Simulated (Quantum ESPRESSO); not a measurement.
# LiF (Griceite): heat capacity C_V against temperature, fitted and tested on a withheld row

System: LiF (Griceite), 1 Li and 1 F in the cell, space group Fm-3m. Cell as run: a = 2.761, b = 2.761, c = 2.761 Å, angles 60.0, 60.0, 60.0°, 2 atoms. From the study “LiF (Griceite): from the cell to the phonon bands”.

Method: DFT LDA, scalar-relativistic, plane waves, PseudoDojo norm-conserving pseudopotentials (Quantum ESPRESSO 7.5). Settings shared by all rows: cutoff 92 Ry, 12×12×12 k-mesh, fixed occupations, 4×4×4 q-mesh, acoustic sum rule “simple”, DOS mesh 20×20×20. These are harmonic frequencies at zero temperature: anharmonic shifts and linewidths and thermal expansion are left out.

Harmonic thermodynamic functions per atom, summed over the density of states scaled to three modes an atom; melting is ignored.

Computed values, one withheld:

```tsv
temperature (K)	heat capacity C_V (J/mol-atom/K)
0	0.00
50	0.76
100	5.68
200	15.25
300	19.66
400	21.72
500	22.79
600	23.41
700	?
800	24.06
900	24.24
1000	24.37
```

Q: Choose a law, fit it, and give the withheld heat capacity C_V (temperature = 700 K).

**Law.** At high temperature the harmonic heat capacity approaches 3R as C_V = 3R (1 − Θ²/20T² + b/T⁴), a parabola in 1/T², with Θ the second-moment Debye temperature. Only rows above 0.85 × 3R are used. In symbols, C_V = c0 + c1 w + c2 w², w = 10⁴/T², with heat capacity C_V in J/mol-atom/K.

**Fit.** Least squares on 6 rows gives c0 = 24.9366, c1 = -57.6641 and c2 = 99.2324.

```tsv
temperature (K)	w	computed	fit	computed − fit
400	0.0625	21.72	21.720	0.000
500	0.04	22.79	22.789	0.001
600	0.027778	23.41	23.411	-0.001
800	0.015625	24.06	24.060	0.000
900	0.012346	24.24	24.240	0.000
1000	0.01	24.37	24.370	0.000
```

The intercept, 24.94, stands against 3R = 24.94 J/(mol K). From the linear term, Θ = √(−20 × 10⁴ c1 / c0) = 680 K.

**Prediction.** At temperature = 700 K, w = 0.020408, so the law predicts 23.801 J/mol-atom/K. The computed value is 23.80 J/mol-atom/K, within one unit of its last digit of the prediction. The row lies between fitted rows, so this is an interpolation. The miss is of the size of the rounding of the printed values.

Wall times in the study that this comes from, which may hold more runs than are used here (LDA, LiF, 2 atoms, k-mesh 12×12×12, cutoff 92 Ry), on shared hosts:

| program | run | q-mesh | hardware | wall time |
| --- | --- | --- | --- | --- |
| Quantum ESPRESSO's pw.x | SCF | – | 4 MPI ranks of Arm Neoverse V2 | 2.4 s |
| Quantum ESPRESSO's ph.x | phonons by linear response | 4×4×4 | 4 MPI ranks of Arm Neoverse V2 | 13 min |
| Quantum ESPRESSO's matdyn.x | phonon density of states | 4×4×4 | 1 thread of Arm Neoverse V2 | 9.8 s |

Each time is that of one step. Some steps read the files of earlier runs, which need not all be listed here.

[Host names and launcher messages were left out of these logs when they were recorded.]

[Logs are printed without paths, hosts, clocks, repeated set-up lines and the standing remarks that a program may print on its own settings, such as how far it seeks lower states.]

[Hosts, paths, dates, database ids (printed as entryN), source tags and the programs' standing remarks are cut or masked in the printed files.]
